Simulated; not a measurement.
# BP (F-43m) under biaxial strain in the (001) plane, part 2 of 3

Wanted: the shifts of the zone-centre modes of BP (F-43m) with strain.

DFT LDA, scalar-relativistic, plane waves, PAW; PAW set soft_1.

So far. Step 3 (Tight relaxation): The forces vanish by symmetry and the pressure is 0.000 GPa, within the tolerances set. The cell now holds 11.32 Å³/atom.

### Step 4. Modes at rest

The modes at rest are the reference of the series, and the response to a field gives the dielectric tensor and the Born charges.

input.yaml

```yaml
crystal:
  lattice:
    - [0.0, 2.24529122, 2.24529122]
    - [2.24529122, 0.0, 2.24529122]
    - [2.24529122, 2.24529122, 0.0]
  atoms:
    - { symbol: B, position: [0.0, 0.0, 0.0] }
    - { symbol: P, position: [0.75, 0.75, 0.75] }
kpoints:
  mp_grid: { grid: [12, 12, 12] }
hamiltonian:
  xc: lda
  pseudopotentials: { kind: paw, paw: { folder: soft_1 }, xc_functional: pbe }
scf:
  occupations: { method: fixed }
output:
  eigenvalues: true
phonons:
  method: dfpt
  dielectric: true
  rigid_motions: translations
```

Command:

```sh
$ dft run input.yaml --threads 4 --pin off --max-ram 10240MiB --backend cpu --events-out ev --progress --plain --runs-dir out
```

Numbers of over 12 decimals in the logs are rounded to 6 here.

Output:

```text
[...]
Crystal: 2 atoms, lattice volume = 22.639 Å³
Basis set: ecut = 420 eV, 459 PW (Γ), exchange–correlation on 48×48×48 points (8 copies of the dense FFT grid, shifted against one another)
Bands: 8, of which v1, the nominal top of the filled ones, is band 4 counted from 1 (3 counted from 0)
Symmetry: 24 space group operations
k-points: 280 of 1728 (irreducible under 4 space group operations, time reversal used)
[...]
SCF iter   1: F=—  HF=-877.483926 eV  |F-HF|=—  |Δ(HF+E_count)|=         —  Δρ=9.63e-2  dr2=2.35e0  ethr=3.10e-3  ⟨swp⟩=5.2  Hψ=16403  notcnv=0  defer=531
[...]
SCF iter   7: F=-876.637424 eV  HF=-876.637424 eV  |F-HF|=5.62e-11  |Δ(HF+E_count)|=   2.23e-9  Δρ=5.50e-7  dr2=8.83e-11  ethr=1.25e-12  ⟨swp⟩=9.3  Hψ=19130  notcnv=0
SCF 1 converged in 7 iterations: F = -876.637424 eV  dr2 = 8.83e-11
[...]
NSCF: frozen V_eff on 1 k-points
DFPT response loops at Γ: preconditioner auto → none (the input reference at scf.mixing.eps_inf says where Resta's filter doesn't serve); β = 0.50; Broyden in place of MSR1
── the response to a field inside a basis, on 12×12×12 k-points: an SCF that follows is theirs, and a resumed run solves both again ──
Bands: 5, of which v1, the nominal top of the filled ones, is band 4 counted from 1 (3 counted from 0)
k-points: 182 of 1728 (irreducible under 6 space group operations, time reversal used)
[...]
Eigensolver: Dense (182 Hₖ)
SCF iter   1: F=—  HF=-876.637631 eV  |F-HF|=—  |Δ(HF+E_count)|=         —  Δρ=1.28e-4  dr2=4.42e-7  ethr=1.00e-1
[...]
SCF iter   3: F=-876.637632 eV  HF=-876.637632 eV  |F-HF|=2.97e-9  |Δ(HF+E_count)|=   1.84e-7  Δρ=3.61e-6  dr2=3.82e-9  ethr=1.41e-9
SCF 1 converged in 3 iterations: F = -876.637632 eV  dr2 = 3.82e-9
[...]
SCF converged after 7 iterations
Free energy (F): -876.637424 eV
[...]
Internal energy: -876.637424 eV  (E = F + TS)
E sigma→0 (E₀):  -876.637424 eV
Fermi energy:    9.465788 eV
[...]
--- Band table (eV; the first three rows and the last of 280) ---
[...]
--- Phonons (Γ-DFPT): 2 representative perturbations + reference, on 280 of 1728 k-points (Σ response iterations 5) ---
  k mesh reduced under 4 symmetry operations, with k and −k counted as one. Each operation leaves every solved perturbation unchanged. A smaller set is not considered because the run solves the response to a homogeneous field
  ASR residual: 2.555e-4 → 0.000e0 eV/Å²; symmetrization residual: 1.256e-7 eV/Å²
  ASR residual per site (eV/Å²): 1.82e-4 2.55e-4
  Γ frequencies (cm⁻¹): 0.00 0.00 0.00 820.90 820.90 820.90
  ε∞ (high-frequency dielectric tensor):
        9.184069     0.000000    -0.000000
        0.000000     9.184069     0.000000
       -0.000000     0.000000     9.184069
  ε⁰ (static dielectric tensor: ions relaxed, cell fixed):
        9.349081     0.000000    -0.000000
        0.000000     9.349081     0.000000
       -0.000000     0.000000     9.349081
  ε⁰ − ε∞ (ionic part):
        0.165012     0.000000    -0.000000
        0.000000     0.165012     0.000000
       -0.000000     0.000000     0.165012
  softest optical mode at Γ: 820.90 cm⁻¹; the repairs (sum rule, projections) moved no ω² at Γ by more than (2.14 cm⁻¹)²
  Born effective charges Z* (e; rows j = field, columns β = displacement):
    site 0:
        -0.64028   -0.00000    0.00000
        -0.00000   -0.64028   -0.00000
        -0.00000   -0.00000   -0.64028
    site 1:
         0.64028    0.00000   -0.00000
         0.00000    0.64028    0.00000
         0.00000    0.00000    0.64028
  Z* charge neutrality: 2.390e-5 e pre-enforcement
  solved inside a basis spanned on kpoints, on 12×12×12 k-points, its susceptibility summed on 16×16×16: ε∞ is read to err by 2.5e-2, Z* by 5.5e-3 e (field_mesh: kpoints solves on kpoints); Z* is corrected for what the basis lacks
  optical modes at Γ without the LO–TO term, one row a degenerate level:
      ω (cm⁻¹)  modes    IR ((D/Å)²/amu)
        820.90      3             3.5408
  optical modes at Γ + LO–TO along q̂ = [1.0000, 0.0000, 0.0000]:
      ω (cm⁻¹)  modes    IR ((D/Å)²/amu)
        820.90      2             2.3606
        828.24      1             1.1803
  optical modes at Γ + LO–TO along q̂ = [0.0000, 1.0000, 0.0000]:
      ω (cm⁻¹)  modes    IR ((D/Å)²/amu)
        820.90      2             2.3606
        828.24      1             1.1803
  optical modes at Γ + LO–TO along q̂ = [0.0000, 0.0000, 1.0000]:
      ω (cm⁻¹)  modes    IR ((D/Å)²/amu)
        820.90      2             2.3606
        828.24      1             1.1803
```

It took 17 s on 4 threads of Arm Neoverse N1, shared host; peak memory 0.5 GiB.

In the SCF lines HF is the Harris–Foulkes energy and dr2 the Hartree energy of the density residual, in eV; the loop may stop once dr2 is under the threshold and the program's other checks hold. Hψ counts applications of the Hamiltonian.

Numbers from this step:

```
sum-rule residual before enforcement                    : 2.55e-4 eV/Å²
miss of the charge sum rule                             : 2.39e-5 e
estimated error of the dielectric tensor                : 0.02525
estimated error of the Born charges                     : 0.005466 e
point group                                             : -43m
highest optical mode at the zone centre (no LO-TO term) : 820.9 cm⁻¹
lowest optical zone-centre mode                         : 820.9 cm⁻¹
mean high-frequency dielectric constant                 : 9.184
largest Born charge (third of the trace)                : -0.6403 e
mean static dielectric constant                         : 9.349
top of the zone-centre spectrum with the field          : 828.2 cm⁻¹
```

Without the LO-TO term. Patterns of degenerate modes are one choice out of their space. The modes at Γ (shares of kinetic energy by element, %):

```csv
mode,frequency (cm⁻¹),symmetry,B %,P %
1,0.0,acoustic,26,74
2,0.0,acoustic,26,74
3,0.0,acoustic,26,74
4,820.9,T2,74,26
5,820.9,T2,74,26
6,820.9,T2,74,26
```

Displacements in mode 4 (820.9 cm⁻¹), the largest set to 1:
```
B1   0.00  1.00  0.34
P2   0.00 -0.35 -0.12
```

Optical modes at the zone centre, without and with the macroscopic field of the longitudinal modes; each column is sorted by frequency, so a row need not hold one and the same mode. Modes with and without the field, by row:

```csv
rank among optical modes,no field (cm⁻¹),"q along (1, 0, 0) (cm⁻¹)"
1,820.9,820.9
2,820.9,820.9
3,820.9,828.2
```

Born charge (rows field, columns displacement) (e), principal values of the symmetric part by kind of site:

```csv
atom,atoms with these values,low,middle,high,mean
B1,1,-0.6403,-0.6403,-0.6403,-0.6403
P2,1,0.6403,0.6403,0.6403,0.6403
```

In full for B1:

```
-0.6403  0.0000  0.0000
 0.0000 -0.6403  0.0000
 0.0000  0.0000 -0.6403
```

High-frequency dielectric tensor:

```
9.18 0.00 0.00
0.00 9.18 0.00
0.00 0.00 9.18
```

Static dielectric tensor (ions relaxed, fixed cell):

```
9.35 0.00 0.00
0.00 9.35 0.00
0.00 0.00 9.35
```

Transverse modes. Lines of the infrared spectrum (strongest = 100):

```csv
position (cm⁻¹),label,relative intensity
821,T2,100
```

Before it was imposed, the acoustic sum rule was missed by 2.6e-4 eV/Å² and the charge sum rule by 2.4e-5 e. Small misses are needed for a sound result but don't prove that mesh and cutoff are converged. The lowest optical mode is real, 821 cm⁻¹.

### Step 5. Relaxation of a member: biaxial strain of +4 % in the (001) plane

The cell takes a biaxial strain of +4 % in the (001) plane. The strained lengths are held, while the rest of the cell and the atoms relax.

input.yaml, the sections that differ from step 4:

```yaml
crystal:
  lattice:
    - [0.0, 2.3351028688, 2.213458824]
    - [2.3351028688, 0.0, 2.213458824]
    - [2.3351028688, 2.3351028688, 0.0]
  atoms:
    - { symbol: B, position: [0.0, 0.0, 0.0] }
    - { symbol: P, position: [0.75, 0.75, 0.75] }
  conventional_axes: [[-1, 1, 1], [1, -1, 1], [1, 1, -1]]
scf:
  occupations: { method: gaussian, width: 0.02 }
output:
  forces: true
  stress: true
  eigenvalues: true
relax:
  adjacent_minimum: "off"
  f_tol: 0.001
  max_steps: 60
  cell: { stress_tol: 0.01, fix: [a, b, gamma] }
# kpoints, hamiltonian: as in step 4
# phonons: removed
```

Output:

```text
[...]
Crystal: 2 atoms, lattice volume = 24.139 Å³
Basis set: ecut = 420 eV, 499 PW (Γ)
Bands: 8, of which v1, the nominal top of the filled ones, is band 4 counted from 1 (3 counted from 0)
Symmetry: 8 space group operations
[...]
k-points: 163 of 1728 (time reversal used)
[...]
P = ⅓ Tr σ = -9.3536 GPa (-93.536 kbar)
--- Band table (eV; the first three rows and the last of 163) ---
[...]
--- Relaxed structure (3 steps of the walk, 3 accepted, 1 SCFs on fresh bases) ---
[...]
cell:  # Å, volume = 24.0216 Å³
    - [0, 2.3351028688, 2.202725]
    - [2.3351028688, 0, 2.202725]
    - [2.3351028688, 2.3351028688, 0]
  atoms:
    - { symbol: B, position: [0, 0, 0] }
    - { symbol: P, position: [0.75, 0.75, 0.75] }
[key lines of the parts left out:]
SCF converged after 6 iterations
Free energy (F): -876.553216 eV
Fermi energy:    9.204118 eV
```

The job ended after 7.1 s (4 threads; peak memory 0.33 GiB).

Step by step:

```csv
step,energy less that of the first step (eV),largest force component (eV/Å),pressure (GPa),volume (Å³)
1,0.0000,0.0000,-10.01,24.14
2,-0.0006,0.0000,-9.43,24.04
3,-0.0006,0.0000,-9.35,24.02
4*,-0.0005,0.0000,-9.35,24.02
```

Relaxation steps marked * repeat the geometry before them on a plane-wave basis chosen anew for their cell, so energy and pressure can jump there.

Forces are held to the 8 operations that the run works with; a distortion that breaks them can't arise in this run.

```csv
"conventional cell, symmetrised",before,after,change
a (Å),3.302,3.302,+0.0 %
b (Å),3.302,3.302,+0.0 %
c (Å),4.427,4.405,-0.5 %
volume (Å³/atom),12.07,12.01,-0.5 %
```

Final coordinates:

```xyz
2
Lattice="0.0000 2.3351 2.2027 2.3351 0.0000 2.2027 2.3351 2.3351 0.0000" Properties=species:S:1:pos:R:3 pbc="T T T"
B     0.0000    0.0000    0.0000
P     3.5027    3.5027    3.3041
```

This step gave:

* pressure: -9.354 GPa
* gap on the k-mesh: 0.3729 eV
* volume per atom: 12.01 Å³

The forces vanish by symmetry.

### Step 6. Zone-centre modes of the member: biaxial strain of +4 % in the (001) plane

The zone-centre modes follow for biaxial strain of +4 % in the (001) plane, with the response to a field.

input.yaml, the sections that differ from step 5:

```yaml
crystal:
  lattice:
    - [0.0, 2.3351028688, 2.2027247902]
    - [2.3351028688, 0.0, 2.2027247902]
    - [2.3351028688, 2.3351028688, 0.0]
  atoms:
    - { symbol: B, position: [0.0, 0.0, 0.0] }
    - { symbol: P, position: [0.75, 0.75, 0.75] }
scf:
  occupations: { method: fixed }
output:
  eigenvalues: true
phonons:
  method: dfpt
  dielectric: true
  rigid_motions: translations
# kpoints, hamiltonian: as in step 5
# relax: removed
```

Output:

```text
[...]
Crystal: 2 atoms, lattice volume = 24.022 Å³
Basis set: ecut = 420 eV, 499 PW (Γ), exchange–correlation on 48×48×48 points (8 copies of the dense FFT grid, shifted against one another)
Bands: 8, of which v1, the nominal top of the filled ones, is band 4 counted from 1 (3 counted from 0)
Symmetry: 8 space group operations
k-points: 868 of 1728 (irreducible under 1 space group operation, time reversal used)
[...]
SCF iter   1: F=—  HF=-877.265610 eV  |F-HF|=—  |Δ(HF+E_count)|=         —  Δρ=8.66e-2  dr2=2.03e0  ethr=3.10e-3  ⟨swp⟩=5.2  Hψ=50906  notcnv=0  defer=1686
[...]
SCF iter   7: F=-876.553216 eV  HF=-876.553216 eV  |F-HF|=5.09e-11  |Δ(HF+E_count)|=   2.56e-9  Δρ=5.01e-7  dr2=8.43e-11  ethr=1.25e-12  ⟨swp⟩=10.2  Hψ=61982  notcnv=0
SCF 1 converged in 7 iterations: F = -876.553216 eV  dr2 = 8.43e-11
[...]
Bands: 5, of which v1, the nominal top of the filled ones, is band 4 counted from 1 (3 counted from 0)
k-points: 468 of 1728 (irreducible under 2 space group operations, time reversal used)
[...]
Eigensolver: Dense (468 Hₖ)
SCF iter   1: F=—  HF=-876.553448 eV  |F-HF|=—  |Δ(HF+E_count)|=         —  Δρ=1.13e-4  dr2=3.67e-7  ethr=1.00e-1
[...]
SCF iter   2: F=-876.553449 eV  HF=-876.553449 eV  |F-HF|=1.56e-7  |Δ(HF+E_count)|=   4.59e-7  Δρ=5.68e-5  dr2=9.33e-8  ethr=4.59e-9
SCF 1 converged in 2 iterations: F = -876.553449 eV  dr2 = 9.33e-8
[...]
SCF converged after 7 iterations
Free energy (F): -876.553216 eV
[...]
Internal energy: -876.553216 eV  (E = F + TS)
E sigma→0 (E₀):  -876.553216 eV
Fermi energy:    9.018045 eV
[...]
--- Band table (eV; the first three rows and the last of 868) ---
[...]
k mesh reduced under 1 symmetry operation, with k and −k counted as one. Each operation leaves every solved perturbation unchanged. A smaller set is not considered because the run solves the response to a homogeneous field
  ASR residual: 2.430e-4 → 0.000e0 eV/Å²; symmetrization residual: 1.757e-7 eV/Å²
  ASR residual per site (eV/Å²): 2.35e-4 2.43e-4
  Γ frequencies (cm⁻¹): 0.00 0.00 0.00 766.23 766.23 775.19
  ε∞ (high-frequency dielectric tensor):
        9.599499    -0.000000     0.000000
       -0.000000     9.599499     0.000000
        0.000000     0.000000     8.712307
  ε⁰ (static dielectric tensor: ions relaxed, cell fixed):
        9.674606    -0.000000     0.000000
       -0.000000     9.674606     0.000000
        0.000000     0.000000     8.813030
  ε⁰ − ε∞ (ionic part):
        0.075107     0.000000     0.000000
        0.000000     0.075107     0.000000
        0.000000     0.000000     0.100723
[...]
Born effective charges Z* (e; rows j = field, columns β = displacement):
    site 0:
        -0.41533    0.00000   -0.00000
        -0.00000   -0.41533    0.00000
         0.00000   -0.00000   -0.48660
    site 1:
         0.41533    0.00000    0.00000
         0.00000    0.41533   -0.00000
        -0.00000    0.00000    0.48660
  Z* charge neutrality: 2.727e-5 e pre-enforcement
[...]
optical modes at Γ without the LO–TO term, one row a degenerate level:
      ω (cm⁻¹)  modes    IR ((D/Å)²/amu)
        766.23      2             0.9933
        775.19      1             0.6817
  optical modes at Γ + LO–TO along q̂ = [1.0000, 0.0000, 0.0000]:
      ω (cm⁻¹)  modes    IR ((D/Å)²/amu)
        766.23      1             0.4966
        769.22      1             0.4966
        775.19      1             0.6817
  optical modes at Γ + LO–TO along q̂ = [0.0000, 1.0000, 0.0000]:
      ω (cm⁻¹)  modes    IR ((D/Å)²/amu)
        766.23      1             0.4966
        769.22      1             0.4966
        775.19      1             0.6817
  optical modes at Γ + LO–TO along q̂ = [0.0000, 0.0000, 1.0000]:
      ω (cm⁻¹)  modes    IR ((D/Å)²/amu)
        766.23      2             0.9933
        779.66      1             0.6817
```

It took 56 s on 4 threads; peak memory 0.97 GiB.

This step gave:

```
sum-rule residual before enforcement                    : 2.43e-4 eV/Å²
miss of the charge sum rule                             : 2.73e-5 e
estimated error of the dielectric tensor                : 0.02588
estimated error of the Born charges                     : 0.005437 e
point group                                             : -42m
highest optical mode at the zone centre (no LO-TO term) : 775.2 cm⁻¹
lowest optical zone-centre mode                         : 766.2 cm⁻¹
mean high-frequency dielectric constant                 : 9.304
largest Born charge (third of the trace)                : -0.4391 e
mean static dielectric constant                         : 9.387
top of the zone-centre spectrum with the field          : 779.7 cm⁻¹
```

Without the LO-TO term. Patterns of degenerate modes are one choice out of their space. Modes at Γ, with each element's share of the kinetic energy:

```csv
mode,frequency (cm⁻¹),symmetry,B %,P %
1,0.0,acoustic,26,74
2,0.0,acoustic,26,74
3,0.0,acoustic,26,74
4,766.2,E,74,26
5,766.2,E,74,26
6,775.2,B2,74,26
```

Transverse modes. Lines of the infrared spectrum (strongest = 100):

```csv
position (cm⁻¹),label,relative intensity
766,E,100
775,B2,69
```

Without the LO-TO term the lowest optical mode is real, 766 cm⁻¹, and the highest lies at 775.2 cm⁻¹.

For the highest optical mode at the zone centre (no LO-TO term), step 4 gave 821 cm⁻¹; this run, with strain 4 %, gives 775 cm⁻¹ (-6 %).

### Step 7. A member of the series: biaxial strain of -4 % in the (001) plane

The cell takes a biaxial strain of -4 % in the (001) plane. The strained lengths are held, while the rest of the cell and the atoms relax.

input.yaml, the sections that differ from step 6:

```yaml
crystal:
  lattice:
    - [0.0, 2.1554795712, 2.2769677831]
    - [2.1554795712, 0.0, 2.2769677831]
    - [2.1554795712, 2.1554795712, 0.0]
  atoms:
    - { symbol: B, position: [0.0, 0.0, 0.0] }
    - { symbol: P, position: [0.75, 0.75, 0.75] }
  conventional_axes: [[-1, 1, 1], [1, -1, 1], [1, 1, -1]]
scf:
  occupations: { method: gaussian, width: 0.02 }
output:
  forces: true
  stress: true
  eigenvalues: true
relax:
  adjacent_minimum: "off"
  f_tol: 0.001
  max_steps: 60
  cell: { stress_tol: 0.01, fix: [a, b, gamma] }
# kpoints, hamiltonian: as in step 6
# phonons: removed
```

Output:

```text
[...]
Crystal: 2 atoms, lattice volume = 21.158 Å³
Basis set: ecut = 420 eV, 403 PW (Γ)
Bands: 8, of which v1, the nominal top of the filled ones, is band 4 counted from 1 (3 counted from 0)
Symmetry: 8 space group operations
[...]
k-points: 163 of 1728 (time reversal used)
[...]
P = ⅓ Tr σ = 12.3528 GPa (123.528 kbar)
--- Band table (eV; the first three rows and the last of 163) ---
[...]
--- Relaxed structure (4 steps of the walk, 4 accepted, 2 SCFs on fresh bases) ---
[...]
cell:  # Å, volume = 21.2563 Å³
    - [0, 2.1554795712, 2.287546]
    - [2.1554795712, 0, 2.287546]
    - [2.1554795712, 2.1554795712, 0]
  atoms:
    - { symbol: B, position: [0, 0, 0] }
    - { symbol: P, position: [0.750000, 0.750000, 0.750000] }
[key lines of the parts left out:]
SCF converged after 4 iterations
Free energy (F): -876.538847 eV
Fermi energy:    10.882190 eV
```

Elapsed: 9.7 s, on 4 threads; peak memory 0.32 GiB.

The steps of the relaxation:

```csv
step,energy less that of the first step (eV),largest force component (eV/Å),pressure (GPa),volume (Å³)
1,0.0000,0.0000,13.40,21.16
2,-0.0005,0.0000,12.63,21.23
3,-0.0006,0.0000,12.36,21.26
4*,-0.0006,0.0000,12.36,21.26
5,-0.0006,0.0000,12.35,21.26
6*,-0.0006,0.0000,12.35,21.26
```

Relaxation steps marked * repeat the geometry before them on a plane-wave basis chosen anew for their cell, so energy and pressure can jump there.

The run keeps the 8 symmetry operations that it works with, so distortions that break them were not tested.

```csv
"conventional cell, symmetrised",before,after,change
a (Å),3.048,3.048,+0.0 %
b (Å),3.048,3.048,+0.0 %
c (Å),4.554,4.575,+0.5 %
volume (Å³/atom),10.58,10.63,+0.5 %
```

Final coordinates:

```
B P
1.0
     0.00000    2.15548    2.28755
     2.15548    0.00000    2.28755
     2.15548    2.15548    0.00000
B P
1 1
Direct
  0.00000 0.00000 0.00000
  0.75000 0.75000 0.75000
```

This step gave:

```yaml
pressure: 12.35 GPa
gap_on_the_k_mesh: 0.5985 eV
volume_per_atom: 10.63 Å³
```

The forces vanish by symmetry.

The cell grew by 0.5 % in volume.

[end of part 2 of 3]

[Logs are printed without paths, hosts, clocks, repeated set-up lines and the standing remarks that a program may print on its own settings, such as how far it seeks lower states.]

[Hosts, paths, dates, database ids (printed as entryN), source tags and the programs' standing remarks are cut or masked in the printed files.]
